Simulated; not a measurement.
# What BaCeO3 (Pm-3m) distorts into, part 2 of 2

Which phase does BaCeO3 (Pm-3m) fall into along its unstable mode, and how much energy does it gain?

DFT PBEsol+U, scalar-relativistic, plane waves, PAW.

So far. Step 5 (Energy along the mode, all amplitudes (two of the runs …): The lowest of the steps tried is the last one, at 0.6 Å, 44.3 meV/atom below the parent; the bottom of the well need not coincide with a step. Step 7 (The new phase in its own primitive cell): The largest force component left is 0.039 meV/Å and the pressure is 0.000 GPa, within the tolerances set. The cell now holds 16.85 Å³/atom. The relaxed cell has a = 6.148, c = 8.914 Å (conventional setting).

The database entry behind the starting cell is an old determination (1934), so it need not match the best structure at ambient conditions.

## Step 8: Modes of the new phase, k-mesh 6×6×6

A relaxed structure may still be a saddle point, so its zone-centre modes are computed. The response to a homogeneous field gives the Born charges and the dielectric tensor.

The input, input.yaml:

```yaml
crystal:
  lattice:
    - [-3.0740842069, 3.0740842069, 4.4570182424]
    - [3.0740842069, -3.0740842069, 4.4570182424]
    - [3.0740842069, 3.0740842069, -4.4570182424]
  atoms:
    - { symbol: Ba, position: [0.75, 0.25, 0.5] }
    - { symbol: Ba, position: [0.25, 0.75, 0.5] }
    - { symbol: Ce, position: [0.0, 0.0, 0.0] }
    - { symbol: Ce, position: [0.5, 0.5, 0.0] }
    - { symbol: O, position: [0.8145953319, 0.3145953319, 0.1291906638] }
    - { symbol: O, position: [0.1854046681, 0.6854046681, 0.8708093362] }
    - { symbol: O, position: [0.3145953319, 0.1854046681, 0.5] }
    - { symbol: O, position: [0.6854046681, 0.8145953319, 0.5] }
    - { symbol: O, position: [0.75, 0.75, 0.0] }
    - { symbol: O, position: [0.25, 0.25, 0.0] }
kpoints:
  mp_grid: { grid: [6, 6, 6] }
hamiltonian:
  xc: pbesol
  hubbard: { sites: [{ species: Ce, l: f, u_eff: 5.0 }] }
scf:
  occupations: { method: fixed }
  convergence: { dr2_threshold: 1.0e-10 }
output:
  eigenvalues: true
phonons:
  method: dfpt
  dielectric: true
  rigid_motions: translations
```

Started as:

```sh
$ dft run input.yaml --threads 8 --pin off --max-ram 14336MiB --backend cpu --events-out ev --progress --plain --runs-dir out
```

It took 4.1 min on 8 threads of AMD EPYC 7R43, shared host; peak memory 6.7 GiB; 28 min of CPU time.

Numbers from this step:

* sum-rule residual before enforcement: 2.99e-5 eV/Å²
* miss of the charge sum rule: 0.02034 e
* estimated error of the dielectric tensor: 0.03828
* estimated error of the Born charges: 0.02511 e
* point group: 4/mmm
* highest optical mode at the zone centre (no LO-TO term): 694.1 cm⁻¹
* lowest optical zone-centre mode: -87.3 cm⁻¹
* mean high-frequency dielectric constant: 5.069
* largest Born charge (third of the trace): 5.611 e
* top of the zone-centre spectrum with the field: 694.1 cm⁻¹

Without the LO-TO term. Patterns of degenerate modes are one choice out of their space. Modes at Γ, with each element's share of the kinetic energy (negative means imaginary):

```
mode  frequency (cm⁻¹)  symmetry  Ba %  Ce %  O %
   1             -87.3        Eg    15     0   85
   2             -87.3        Eg    15     0   85
   3               0.0  acoustic    42    43   15
   4               0.0  acoustic    42    43   15
   5               0.0  acoustic    42    43   15
   6              64.9        Eu    42    10   48
   7              64.9        Eu    42    10   48
   8              96.5        Eg    83     0   17
   9              96.5        Eg    83     0   17
  10              97.0       B2g    99     0    1
  11             113.7       A2u    56    23   21
  12             157.2        Eu    16    29   55
  13             157.2        Eu    16    29   55
  14             179.7        Eu     0    58   42
  15             179.7        Eu     0    58   42
  16             196.9       A2u     2    30   68
  17             221.2       B1u     0     0  100
  18             227.1       A1u     0   100    0
  19             243.0        Eu     0    57   43
  20             243.0        Eu     0    57   43
  21             249.0       A1g     0     0  100
  22             279.1        Eg     3     0   97
  23             279.1        Eg     3     0   97
  24             325.1       B2g     1     0   99
  25             353.6       B1g     0     0  100
  26             375.4       A2g     0     0  100
  27             384.1        Eu     0     3   97
  28             384.1        Eu     0     3   97
  29             422.4       A2u     0     4   96
  30             694.1       A2g     0     0  100
```

Displacements in mode 1 (-87.3 cm⁻¹), the largest set to 1:
```
Ba1  0.18  0.00  0.00
Ba2 -0.18  0.00  0.00
Ce3  0.00  0.00  0.00
Ce4  0.00  0.00  0.00
O5   0.00  0.00 -0.53
O6   0.00  0.00  0.53
O7   0.00  0.00 -0.52
O8   0.00  0.00  0.52
O9  -1.00  0.01  0.00
O10  1.00 -0.01  0.00
```

Displacements in mode 24 (325.1 cm⁻¹), the largest set to 1:
```
Ba1  0.00  0.00 -0.08
Ba2  0.00  0.00  0.08
Ce3  0.00  0.00  0.00
Ce4  0.00  0.00  0.00
O5   1.00  1.00  0.00
O6  -1.00 -1.00  0.00
O7   1.00 -1.00  0.00
O8  -1.00  1.00  0.00
O9   0.00  0.00  0.00
O10  0.00  0.00  0.00
```

Optical modes at the zone centre, without and with the macroscopic field of the longitudinal modes; each column is sorted by frequency, so a row need not hold one and the same mode. Modes with and without the field, by row:

```
rank among optical modes  no field (cm⁻¹)  q along (1, 0, 0) (cm⁻¹)  q along (0, 0, 1) (cm⁻¹)
                       1            -87.3                     -87.3                     -87.3
                       2            -87.3                     -87.3                     -87.3
                       3             64.9                      64.9                      64.9
                       4             64.9                      96.5                      64.9
                       5             96.5                      96.5                      96.5
                       6             96.5                        97                      96.5
                       7               97                     102.6                        97
                       8            113.7                     113.7                       130
                       9            157.2                     157.2                     157.2
                      10            157.2                     162.6                     157.2
                      11            179.7                     179.7                     179.7
                      12            179.7                     196.9                     179.7
                      13            196.9                     204.7                     221.2
                      14            221.2                     221.2                     227.1
                      15            227.1                     227.1                       243
                      16              243                       243                       243
                      17              243                       249                       249
                      18              249                     279.1                     279.1
                      19            279.1                     279.1                     279.1
                      20            279.1                     282.9                     282.2
                      21            325.1                     325.1                     325.1
                      22            353.6                     353.6                     353.6
                      23            375.4                     375.4                     375.4
                      24            384.1                     384.1                     384.1
                      25            384.1                     422.4                     384.1
                      26            422.4                     583.4                     621.4
                      27            694.1                     694.1                     694.1
```

Born charge (rows field, columns displacement) (e), principal values of the symmetric part by kind of site:

```
atom  atoms with these values    low  middle   high   mean
 Ba1                        2   2.51    2.51   3.06   2.69
 Ce3                        2   5.56    5.56   5.71   5.61
  O5                        4  -4.61   -1.92  -1.80  -2.77
  O9                        2  -4.93   -1.66  -1.66  -2.75
```

In full for Ce3:

```
 5.56  0.40  0.00
-0.40  5.56  0.00
 0.00  0.00  5.71
```

High-frequency dielectric tensor:

```
4.97 0.00 0.00
0.00 4.97 0.00
0.00 0.00 5.27
```

Transverse modes; imaginary modes are left out. Lines of the infrared spectrum (strongest = 100):

```
position (cm⁻¹)  relative intensity
             65                  23
             96                 0.0
             97                 0.0
            114                  10
            157                 8.8
            180                  22
            197                  36
            221                 0.0
            227                 0.0
            243                  28
            249                 0.0
            279                 0.0
            325                 0.0
            354                 0.0
            375                 0.0
            384                 100
            422                  60
            694                 0.0
```

Before it was imposed, the acoustic sum rule was missed by 3.0e-5 eV/Å² and the charge sum rule by 0.020 e. Small misses are needed for a sound result but don't prove that mesh and cutoff are converged. The lowest optical mode is imaginary, 87.3i cm⁻¹, so the energy falls along it.

## Step 9: Summary of results

| Property | Result |
| --- | --- |
| unstable mode of the parent | q = (-0.5, -0.5, -0.5), 173i cm⁻¹ |
| depth at the lowest point sampled | 44.3 meV/atom |
| largest atomic shift at that point | 0.6 Å |
| space group reached (within 0.01 Å) | I4/mcm |
| energy gained over the parent (first relaxation, on the mesh of the frozen mode) | 54.4 meV/atom |
| volume per atom, phase reached | 16.8 Å³ |
| gap on the k-mesh, phase reached | 2.78 eV |
| lowest optical zone-centre mode, phase reached | -87.3 cm⁻¹ |
| highest optical mode at the zone centre (no LO-TO term), phase reached | 694 cm⁻¹ |

Along this mode the structure falls into I4/mcm, 54.4 meV/atom below the parent. At the parent's cell the well is 44.29 meV/atom deep on the steps tried, with its lowest point at a shift of 0.6 Å. That is the last step tried, so the steps alone don't bracket the bottom of the well. Relaxing atoms and cell changes the gain by +10.11 meV/atom against the lowest step (energies at zero smearing). The new phase still has an imaginary mode at the zone centre of its cell, so it is a saddle point on the way to a lower structure. Of the 3 patterns followed to their end from this parent, this one ends 8.50 meV/atom above the lowest, Imma. Each path keeps the symmetry of its pattern, so a lower phase may lie along a pattern not tried. Spin-orbit coupling is left out, which can matter for the heavy elements here.

[Logs are printed without paths, hosts, clocks, repeated set-up lines and the standing remarks that a program may print on its own settings, such as how far it seeks lower states.]

[Hosts, paths, dates, database ids (printed as entryN), source tags and the programs' standing remarks are cut or masked in the printed files.]
